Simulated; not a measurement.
## Lattice dynamics of Tl (P6_3/mmc, 2 atoms in the cell)

How does Tl (P6_3/mmc, 2 atoms in the cell) vibrate, and is this structure a minimum?

Method: DFT PBEsol, scalar-relativistic, plane waves, PAW; PAW set soft_1.

**1. The structure**

The structure is hexagonal, space group P6_3/mmc (No. 194). Conventional cell: a = 3.456 Å, b = 3.456 Å, c = 5.525 Å, α = 90.00°, β = 90.00°, γ = 120.00°. Nearest to Tl lie 12 Tl at 3.41 to 3.46 Å.

**2. Relaxation**

Harmonic phonons are second derivatives at a point where the forces vanish, and they are wanted at zero stress, so atoms and cell are relaxed first.

The input, input.yaml:

```yaml
crystal:
  lattice:
    - [3.456, 0.0, 0.0]
    - [-1.728, 2.9929837955, 0.0]
    - [0.0, 0.0, 5.525]
  atoms:
    - { symbol: Tl, position: [0.3333333333, 0.6666666667, 0.25] }
    - { symbol: Tl, position: [0.6666666667, 0.3333333333, 0.75] }
kpoints:
  mp_grid: { grid: [18, 18, 10] }
hamiltonian:
  xc: pbesol
  pseudopotentials: { kind: paw, paw: { folder: soft_1 }, xc_functional: pbe }
scf:
  occupations: { method: gaussian, width: 0.1 }
output:
  forces: true
  stress: true
  eigenvalues: true
relax:
  adjacent_minimum: "off"
  f_tol: 0.005
  max_steps: 80
  cell: { stress_tol: 0.05 }
```

Launch:

```
dft run input.yaml --threads 4 --pin off --max-ram 15360MiB --backend cpu --events-out ev --progress --plain --runs-dir out
```

Numbers of over 12 decimals in the logs are rounded to 6 here.

The program printed:

```text
Engine: dft, aarch64-unknown-linux-gnu
Pseudopotentials: kind: paw
Pseudopotential: Tl, paw, valence charge 13, recommended cutoff 420 eV (normal), soft_1/Tl.paw
Functional definition: PBEsol
  exchange = pbesol_x
  correlation = pbesol_c
Crystal: 2 atoms, lattice volume = 57.149 Å³
Basis set: ecut = 420 eV, 1105 PW (Γ), exchange–correlation on 48×48×80 points (8 copies of the dense FFT grid, shifted against one another)
Bands: 17, of which v1, the nominal top of the filled ones, is band 13 counted from 1 (12 counted from 0)
Symmetry: 24 space group operations
Space group: P63/mmc (ITA 194), of the structure as read, at distance tolerance 3.9e-5 Å
k-points: 222 of 3240
Non-local potential: Tl, projectors of the file, l = 0: 2, l = 1: 2, l = 2: 2, l = 3: 1
PAW form: soft (Blöchl's): semilocal exchange-correlation on the pseudo side does not see the compensation charge
PAW frozen core: Tl, regenerated for the run's functional, and the local potential with it (the file was generated under x = pbe(κ = 0.804, μ = 0.219515), c = pbe(β = 0.066725))
PAW one-centre angular grid: Tl, 590 points (default); XC on 64 Gauss nodes
Initial density: superposition of atomic densities (chi_scale 0.1, normalization cell)
Initial wavefunctions: pseudopotential atomic-orbital guess
Functional: x = pbesol(κ = 0.804, μ = 0.123457), c = pbesol(β = 0.046)
SCF iter   1: F=—  HF=-22595.421484 eV  |F-HF|=—  |Δ(HF+E_count)|=         —  Δρ=1.49e-2  dr2=1.88e-1  ethr=3.10e-3  ⟨swp⟩=5.7  Hψ=18005  notcnv=0
preconditioner: auto → Kerker (q_TF=auto, 2.393 Å⁻¹)  [metal: Δε(μ)=0.007 eV  Ē_g=13.382 eV  σ=0.100 eV  W_gap=0.04  n_scr=22 (ndim 8)  ℏωp=25.0 eV  f_vac=0.000  D(μ)=0.93/eV (n_scr^D=2)]
SCF iter   2: F=—  HF=-22595.360067 eV  |F-HF|=—  |Δ(HF+E_count)|=   6.14e-2  Δρ=7.87e-3  dr2=5.33e-2  ethr=7.23e-4  ⟨swp⟩=2.8  Hψ=7899  notcnv=0  defer=43
SCF iter   3: F=—  HF=-22595.342458 eV  |F-HF|=—  |Δ(HF+E_count)|=   1.76e-2  Δρ=2.21e-3  dr2=2.70e-3  ethr=2.05e-4  ⟨swp⟩=2.4  Hψ=6063  notcnv=0  defer=43
SCF iter   4: F=—  HF=-22595.342138 eV  |F-HF|=—  |Δ(HF+E_count)|=   3.20e-4  Δρ=2.98e-4  dr2=4.35e-5  ethr=1.04e-5  ⟨swp⟩=1.8  Hψ=6280  notcnv=0  defer=43
SCF iter   5: F=—  HF=-22595.342170 eV  |F-HF|=—  |Δ(HF+E_count)|=   3.14e-5  Δρ=6.26e-5  dr2=1.88e-6  ethr=1.67e-7  ⟨swp⟩=3.0  Hψ=6639  notcnv=0  defer=43
SCF iter   6: F=—  HF=-22595.342171 eV  |F-HF|=—  |Δ(HF+E_count)|=   1.11e-6  Δρ=1.35e-5  dr2=1.16e-7  ethr=7.23e-9  ⟨swp⟩=2.9  Hψ=6635  notcnv=0  defer=43
SCF iter   7: F=-22595.342171 eV  HF=-22595.342171 eV  |F-HF|=8.73e-11  |Δ(HF+E_count)|=   5.44e-8  Δρ=2.96e-6  dr2=5.95e-9  ethr=3.85e-10  ⟨swp⟩=4.9  Hψ=11905  notcnv=0
SCF 1 converged in 7 iterations: F = -22595.342171 eV  dr2 = 5.95e-9
  greatest PAW one-centre occupation: 0.962 electrons in one spin orbital (limit 2), on the Tl atom at site 1 (counted from 0), in its partial waves of l = 2
relax step   1: F+E_penalty+E_count = -22595.34217102 eV  Δ(F+E_penalty+E_count) = +0.000e0 eV  max|allowed force component| = 9.252e-18 eV/Å  Δτ_max = 0.0000 Å  P = +0.036 GPa  Ω = 57.149 Å³  (7 SCF iters, dr2 threshold 1.00e-7 eV, accepted)
Crystal: 2 atoms, lattice volume = 57.199 Å³
Initial density: handed on by an earlier stage of this run
Initial wavefunctions: those handed on with the density
iter 1 solved again at ethr=3.36e-8 eV; its pass at ethr=3.10e-3 eV (dr2=8.73e-6 eV) is discarded
SCF iter   1: F=—  HF=-22595.342282 eV  |F-HF|=—  |Δ(HF+E_count)|=         —  Δρ=5.07e-5  dr2=2.22e-6  ethr=3.36e-8  ⟨swp⟩=3.1  Hψ=25063  notcnv=0
preconditioner: auto → Kerker (q_TF=auto, 2.392 Å⁻¹)  [metal: Δε(μ)=0.006 eV  Ē_g=13.704 eV  σ=0.100 eV  W_gap=0.03  n_scr=22 (ndim 8)  ℏωp=25.0 eV  f_vac=0.000  D(μ)=0.92/eV (n_scr^D=2)]
SCF iter   2: F=—  HF=-22595.342284 eV  |F-HF|=—  |Δ(HF+E_count)|=   2.59e-6  Δρ=3.48e-5  dr2=1.06e-6  ethr=8.54e-9  ⟨swp⟩=1.0  Hψ=3774  notcnv=0
SCF iter   3: F=-22595.342284 eV  HF=-22595.342284 eV  |F-HF|=3.29e-9  |Δ(HF+E_count)|=   2.02e-7  Δρ=4.84e-6  dr2=2.02e-8  ethr=1.29e-10  ⟨swp⟩=3.0  Hψ=15543  notcnv=0
SCF 2 converged in 3 iterations: F = -22595.342284 eV  dr2 = 2.02e-8
relax step   2: F+E_penalty+E_count = -22595.34228401 eV  Δ(F+E_penalty+E_count) = -1.130e-4 eV  max|allowed force component| = 1.099e-17 eV/Å  Δτ_max = 0.0000 Å  P = +0.013 GPa  Ω = 57.199 Å³  energy of the carried Pulay correction = -3.752e-6 eV  (3 SCF iters, dr2 threshold 3.36e-8 eV, accepted)
Crystal: 2 atoms, lattice volume = 57.219 Å³
iter 1 solved again at ethr=3.97e-8 eV; its pass at ethr=3.10e-3 eV (dr2=1.03e-5 eV) is discarded
SCF iter   1: F=—  HF=-22595.342321 eV  |F-HF|=—  |Δ(HF+E_count)|=         —  Δρ=5.25e-5  dr2=2.42e-6  ethr=3.97e-8  ⟨swp⟩=3.1  Hψ=25052  notcnv=0
preconditioner: auto → Kerker (q_TF=auto, 2.392 Å⁻¹)  [metal: Δε(μ)=0.006 eV  Ē_g=13.699 eV  σ=0.100 eV  W_gap=0.03  n_scr=22 (ndim 8)  ℏωp=25.0 eV  f_vac=0.000  D(μ)=0.91/eV (n_scr^D=2)]
SCF iter   2: F=—  HF=-22595.342324 eV  |F-HF|=—  |Δ(HF+E_count)|=   2.31e-6  Δρ=3.73e-5  dr2=1.24e-6  ethr=9.30e-9  ⟨swp⟩=1.0  Hψ=3774  notcnv=0
SCF iter   3: F=-22595.342323 eV  HF=-22595.342323 eV  |F-HF|=1.18e-9  |Δ(HF+E_count)|=   2.21e-7  Δρ=3.28e-6  dr2=4.57e-9  ethr=4.11e-11  ⟨swp⟩=3.5  Hψ=15008  notcnv=0
SCF 3 converged in 3 iterations: F = -22595.342323 eV  dr2 = 4.57e-9
relax step   3: F+E_penalty+E_count = -22595.34232337 eV  Δ(F+E_penalty+E_count) = -3.936e-5 eV  max|allowed force component| = 4.626e-18 eV/Å  Δτ_max = 0.0000 Å  P = +0.011 GPa  Ω = 57.219 Å³  energy of the carried Pulay correction = -5.134e-6 eV  (3 SCF iters, dr2 threshold 1.07e-8 eV, accepted)
Initial wavefunctions: pseudopotential atomic-orbital guess (no wavefunctions were taken with the density)
iter 1 solved again at ethr=6.33e-8 eV; its pass at ethr=3.10e-3 eV (dr2=1.65e-5 eV) is discarded
SCF iter   1: F=—  HF=-22595.342327 eV  |F-HF|=—  |Δ(HF+E_count)|=         —  Δρ=4.90e-6  dr2=4.52e-9  ethr=6.33e-8  ⟨swp⟩=3.0  Hψ=29405  notcnv=0
preconditioner: auto → Kerker (q_TF=auto, 2.392 Å⁻¹)  [metal: Δε(μ)=0.005 eV  Ē_g=13.699 eV  σ=0.100 eV  W_gap=0.03  n_scr=22 (ndim 8)  ℏωp=25.0 eV  f_vac=0.000  D(μ)=0.91/eV (n_scr^D=2)]
SCF iter   2: F=—  HF=-22595.342328 eV  |F-HF|=—  |Δ(HF+E_count)|=   1.07e-6  Δρ=2.74e-6  dr2=1.97e-9  ethr=1.74e-11  ⟨swp⟩=2.1  Hψ=6616  notcnv=0
SCF iter   3: F=—  HF=-22595.342328 eV  |F-HF|=—  |Δ(HF+E_count)|=   4.19e-9  Δρ=4.12e-7  dr2=1.15e-10  ethr=7.56e-12  ⟨swp⟩=2.0  Hψ=4443  notcnv=0
SCF iter   4: F=-22595.342328 eV  HF=-22595.342328 eV  |F-HF|=3.64e-12  |Δ(HF+E_count)|=  1.46e-11  Δρ=1.75e-7  dr2=1.01e-11  ethr=1.00e-12  ⟨swp⟩=5.4  Hψ=17030  notcnv=0
SCF 4 converged in 4 iterations: F = -22595.342328 eV  dr2 = 1.01e-11
relax step   4: F+E_penalty+E_count = -22595.34232847 eV  Δ(F+E_penalty+E_count) = -5.105e-6 eV  max|allowed force component| = 9.252e-18 eV/Å  Δτ_max = 0.0000 Å  P = +0.011 GPa  Ω = 57.219 Å³  stress off target by 1.36e-2 GPa  SCF on the basis re-selected at this cell (its energy is not comparable with the rows above)  (4 SCF iters)
basis re-selected at this cell: Δ(F+E_penalty+E_count) = -5.105e-6 eV, ΔP = +0.000 GPa vs the last step (what re-selecting the basis moved, of the pressure what is left beyond the Pulay correction that the steps carried, after the strain that the cell walked since its last selection, with what the two solves' SCF thresholds leave and, on support functions, any second-order correction that the steps lacked; it is no m [...]
SCF converged after 4 iterations
Free energy (F): -22595.342328 eV
Harris-Foulkes:  -22595.342328 eV  (|F-HF|=3.64e-12)
Internal energy: -22595.337763 eV  (E = F + TS)
E sigma→0 (E₀):  -22595.340046 eV
Entropy (-TS):   -0.004565 eV (-2.283 meV/atom)
Fermi energy:    10.415294 eV
--- Per-component energies (eV) ---
  E_band       = 17.531676
  E_kinetic    = 533.377963
  E_local      = -1618.213150  (includes V_loc(G=0)·N_el)
  E_nonlocal   = 633.572794
  E_hartree    = 598.601097
  E_xc         = -369.504574
  E_vxc        = -247.667457  (∫ρ·V_xc dr)
  E_paw        = -20075.455118  (= ΣΔE_a)
  E_vpaw       = -480.740616  (= ΣTr[D̂ρ^β])
  E_aug_tail   = -0.000084  (compensation charges beyond the density's cutoff)
  E_ewald      = -2297.793357
  E_core_change = 0.076665  (= ΣΔE_core)
  E_smearing   = -0.004565  (= −TS)
  E_closure    = 0.000000  (closes the sum)
  Σ components = -22595.342328   (vs F -22595.342328, Δ=0.00e0)
--- Forces (eV/Å), atoms counted from 1 ---
  atom   1  Tl     0.00000000     0.00000000     0.00000000
  atom   2  Tl     0.00000000    -0.00000000     0.00000000
  max |Σ_I F_I| component: 0.00e0 eV/Å
--- Stress (GPa, compression-positive) ---
        0.009727       0.000000       0.000000
        0.000000       0.009727       0.000000
        0.000000       0.000000       0.013636
  P = ⅓ Tr σ = 0.0110 GPa (0.110 kbar)
--- Band table (eV; the first three rows and the last of 222) ---
  k-point 0: bands = [... 9 lower, -0.6164, 0.3535, 5.3573, 7.5706, 18.3149, 18.3149, 20.4080, 20.4080]
  k-point 1: bands = [... 9 lower, -0.6199, 0.4084, 4.8870, 8.1502, 18.3595, 18.3595, 20.3557, 20.3557]
  k-point 2: bands = [... 9 lower, -0.6314, 0.5761, 4.0450, 9.3199, 18.4911, 18.4911, 19.0555, 20.2009]
  k-point 221: bands = [... 9 lower, -0.6060, 6.3176, 6.3176, 9.4700, 9.4700, 10.6012, 10.6012, 18.1173]
--- Relaxed structure (3 steps of the walk, 3 accepted, 1 SCFs on fresh bases) ---
  F+E_penalty+E_count = -22595.34232847 eV   max|allowed force component| = 9.252e-18 eV/Å   (the final SCF, on the basis selected at the relaxed cell)
  cell:  # Å, volume = 57.2185 Å³
    - [3.463826, 0.0, 0.0]
    - [-1.731913, 2.999762, 0.0]
    - [0.0, 0.0, 5.506730]
  atoms:
    - { symbol: Tl, position: [0.333333, 0.666667, 0.250000] }
    - { symbol: Tl, position: [0.666667, 0.333333, 0.750000] }
```

It took 9.8 s on 4 threads of Arm Neoverse V2, shared host; peak memory 0.48 GiB.

Relaxation path:

```
step  energy less that of the first step (eV)  largest force component (eV/Å)  pressure (GPa)  volume (Å³)
   1                                   0.0000                          0.0000            0.04        57.15
   2                                  -0.0001                          0.0000            0.01        57.20
   3                                  -0.0002                          0.0000            0.01        57.22
  4*                                  -0.0002                          0.0000            0.01        57.22
```

Relaxation steps marked * repeat the geometry before them on a plane-wave basis chosen anew for their cell, so energy and pressure can jump there.

Forces are held to the 24 operations that the run works with; a distortion that breaks them can't arise in this run.

```
conventional cell, symmetrised  before  after  change
                         a (Å)   3.456  3.464  +0.2 %
                         b (Å)   3.456  3.464  +0.2 %
                         c (Å)   5.525  5.507  -0.3 %
              volume (Å³/atom)   28.57  28.61  +0.1 %
```

The relaxed structure:

```
Tl
1.0
     3.46383    0.00000    0.00000
    -1.73191    2.99976    0.00000
     0.00000    0.00000    5.50673
Tl
2
Direct
  0.33333 0.66667 0.25000
  0.66667 0.33333 0.75000
```

This step gave:

```
pressure          : 0.01103 GPa
volume per atom   : 28.61 Å³
gap on the k-mesh : 0 eV
```

In this step the volume went from 28.57 to 28.61 Å³/atom.

**3. Tight relaxation**

Phonons need a cell at rest on their own settings, so the relaxation is repeated with tight tolerances on forces and stress, using the mesh and the filling of the phonon run that follows.

input.yaml, the sections that differ from step 2:

```yaml
crystal:
  lattice:
    - [3.4638263388, 0.0, 0.0]
    - [-1.7319131694, 2.9997616037, 0.0]
    - [0.0, 0.0, 5.5067297735]
  atoms:
    - { symbol: Tl, position: [0.3333333333, 0.6666666667, 0.25] }
    - { symbol: Tl, position: [0.6666666667, 0.3333333333, 0.75] }
scf:
  occupations: { method: methfessel_paxton, width: 0.2 }
relax:
  adjacent_minimum: "off"
  f_tol: 0.001
  max_steps: 60
  cell: { stress_tol: 0.01 }
# kpoints, hamiltonian, output: as in step 2
```

The program printed:

```text
[...]
Crystal: 2 atoms, lattice volume = 57.219 Å³
Basis set: ecut = 420 eV, 1105 PW (Γ), exchange–correlation on 48×48×80 points (8 copies of the dense FFT grid, shifted against one another)
Bands: 17, of which v1, the nominal top of the filled ones, is band 13 counted from 1 (12 counted from 0)
Symmetry: 24 space group operations
[...]
k-points: 222 of 3240
[...]
k-point 221: bands = [... 9 lower, -0.6066, 6.3178, 6.3178, 9.4705, 9.4705, 10.6009, 10.6009, 18.1134]
--- Relaxed structure (2 steps of the walk, 2 accepted, 1 SCFs on fresh bases) ---
[...]
cell:  # Å, volume = 57.2202 Å³
    - [3.463500, 0, 0]
    - [-1.731750, 2.999479, 0]
    - [0, 0, 5.507928]
  atoms:
    - { symbol: Tl, position: [0.333333, 0.666667, 0.250000] }
    - { symbol: Tl, position: [0.666667, 0.333333, 0.75] }
[key lines of the parts left out:]
SCF converged after 5 iterations
Free energy (F): -22595.340252 eV
Fermi energy:    10.415676 eV
P = ⅓ Tr σ = -0.0010 GPa (-0.010 kbar)
```

Elapsed: 7.6 s, on 4 threads; peak memory 0.48 GiB; 28 s of CPU time.

Little changed from the start: no atom moved by 0.005 Å and no cell edge by 0.1 %.

Numbers from this step:

* pressure: -9.97e-4 GPa

The forces vanish by symmetry and the pressure is -0.001 GPa, within the tolerances set. The cell now holds 28.61 Å³/atom.

**4. Zone-centre response**

The zone centre comes first: it holds the modes that light can see, as far as symmetry allows. No field response is asked, since the mesh shows no gap.

input.yaml, the sections that differ from step 3:

```yaml
crystal:
  lattice:
    - [3.4635004667, 0.0, 0.0]
    - [-1.7317502334, 2.9994793902, 0.0]
    - [0.0, 0.0, 5.5079275159]
  atoms:
    - { symbol: Tl, position: [0.3333333333, 0.6666666667, 0.25] }
    - { symbol: Tl, position: [0.6666666667, 0.3333333333, 0.75] }
output:
  eigenvalues: true
phonons:
  method: dfpt
# kpoints, hamiltonian, scf: as in step 3
# relax: removed
```

The program printed:

```text
zone centre: on kpoints.mp_grid the ground state, and the responses unless they are solved on pairs of k-points, stand on 546 of the mesh's 3240 k-points, reduced under 4 symmetry operations, with k and −k counted as one. Each operation leaves every solved displacement unchanged or reverses it
[...]
Crystal: 2 atoms, lattice volume = 57.220 Å³
Basis set: ecut = 420 eV, 1105 PW (Γ), exchange–correlation on 48×48×80 points (8 copies of the dense FFT grid, shifted against one another)
Bands: 17, of which v1, the nominal top of the filled ones, is band 13 counted from 1 (12 counted from 0)
Symmetry: 24 space group operations
k-points: 546 of 3240 (irreducible under 4 space group operations, time reversal used)
[...]
SCF iter   1: F=—  HF=-22595.419197 eV  |F-HF|=—  |Δ(HF+E_count)|=         —  Δρ=1.49e-2  dr2=1.88e-1  ethr=3.10e-3  ⟨swp⟩=5.2  Hψ=41768  notcnv=0
[...]
SCF iter  10: F=-22595.340252 eV  HF=-22595.340252 eV  |F-HF|=0.00e0  |Δ(HF+E_count)|=  7.28e-12  S|Δr|=    0.00e0  Δρ=2.45e-8  dr2=3.05e-13  ethr=1.00e-12  ⟨swp⟩=5.4  Hψ=35319  notcnv=0
SCF 1 converged in 10 iterations: F = -22595.340252 eV  dr2 = 3.05e-13
[...]
DFPT response loops at Γ: preconditioner auto → Kerker (q_TF=auto, 2.392 Å⁻¹) (partly filled bands, converged f_vac=0.000); β = 1.00, the filter's whole step (`scf.mixing.beta` (0.50) is not read by the response loops under this deck's `scf.mixing.preconditioner`; to damp them name `kerker` or `kerker_dos`, under which they read `scf.mixing.beta`, and type it under 1.00, their step now; both keys bind the ground state too); Broyden in place of MSR1
SCF converged after 10 iterations
[...]
Free energy (F): -22595.340252 eV
[...]
Internal energy: -22595.339517 eV  (E = F + TS)
E sigma→0 (E₀):  -22595.340069 eV
Entropy (-TS):   -0.000735 eV (-0.367 meV/atom)
Fermi energy:    10.415676 eV
Step filling:    the computed levels leave a gap of 0.0000 eV = 0.0 smearing widths at the electron count; against every level under it full and every level over it empty, smearing changes F+E_penalty+E_count by -0.424 meV and its σ→0 estimate by -0.241 meV
[...]
--- Band table (eV; the first three rows and the last of 546) ---
  k-point 0: bands = [... 9 lower, -0.6171, 0.3533, 5.3537, 7.5692, 18.3180, 18.3180, 20.4102, 20.4102]
  k-point 1: bands = [... 9 lower, -0.6206, 0.4081, 4.8841, 8.1481, 18.3626, 18.3626, 20.3579, 20.3579]
  k-point 2: bands = [... 9 lower, -0.6320, 0.5758, 4.0429, 9.3168, 18.4941, 18.4941, 19.0482, 20.2031]
  k-point 545: bands = [... 9 lower, -0.5761, 5.2064, 5.2064, 9.9534, 9.9534, 12.3581, 12.3581, 17.1928]
--- Phonons (Γ-DFPT): 2 representative perturbations + reference, on 546 of 3240 k-points (Σ response iterations 4) ---
  k mesh reduced under 4 symmetry operations, with k and −k counted as one. Each operation leaves every solved displacement unchanged or reverses it
  ASR residual: 5.380e-5 → 0.000e0 eV/Å²; symmetrization residual: 2.274e-10 eV/Å²
  ASR residual per site (eV/Å²): 5.38e-5 5.38e-5
  Γ frequencies (cm⁻¹): 0.00 0.00 0.00 30.39 30.39 86.38
  non-analytic LO–TO correction: not included (Born effective charges unavailable; polar crystals: no LO–TO splitting at Γ)
```

Wall time 29 s (4 threads); peak memory 1.6 GiB.

The column dr2 measures how far the density is from self-consistency, as an energy; F and HF (Harris–Foulkes) agree once it is small.

This step gave:

| Item | Value |
| --- | --- |
| sum-rule residual before enforcement | 5.38e-5 eV/Å² |
| point group | 6/mmm |
| highest optical mode at the zone centre (no LO-TO term) | 86.38 cm⁻¹ |
| lowest optical zone-centre mode | 30.39 cm⁻¹ |

Patterns of degenerate modes are one choice out of their space. Modes at Γ:

```
mode  frequency (cm⁻¹)  symmetry
   1               0.0  acoustic
   2               0.0  acoustic
   3               0.0  acoustic
   4              30.4       E2g
   5              30.4       E2g
   6              86.4       B1g
```

Displacements in mode 5 (30.4 cm⁻¹), the largest set to 1:
```
Tl1 -1.00  0.00  0.00
Tl2  1.00  0.00  0.00
```

Displacements in mode 6 (86.4 cm⁻¹), the largest set to 1:
```
Tl1  0.00  0.00  1.00
Tl2  0.00  0.00 -1.00
```

Before it was imposed, the acoustic sum rule was missed by 5.4e-5 eV/Å². Small misses are needed for a sound result but don't prove that mesh and cutoff are converged. The lowest optical mode is real, 30.4 cm⁻¹.

[end of part 1 of 2]

[Logs are printed without paths, hosts, clocks, repeated set-up lines and the standing remarks that a program may print on its own settings, such as how far it seeks lower states.]

[Hosts, paths, dates, database ids (printed as entryN), source tags and the programs' standing remarks are cut or masked in the printed files.]
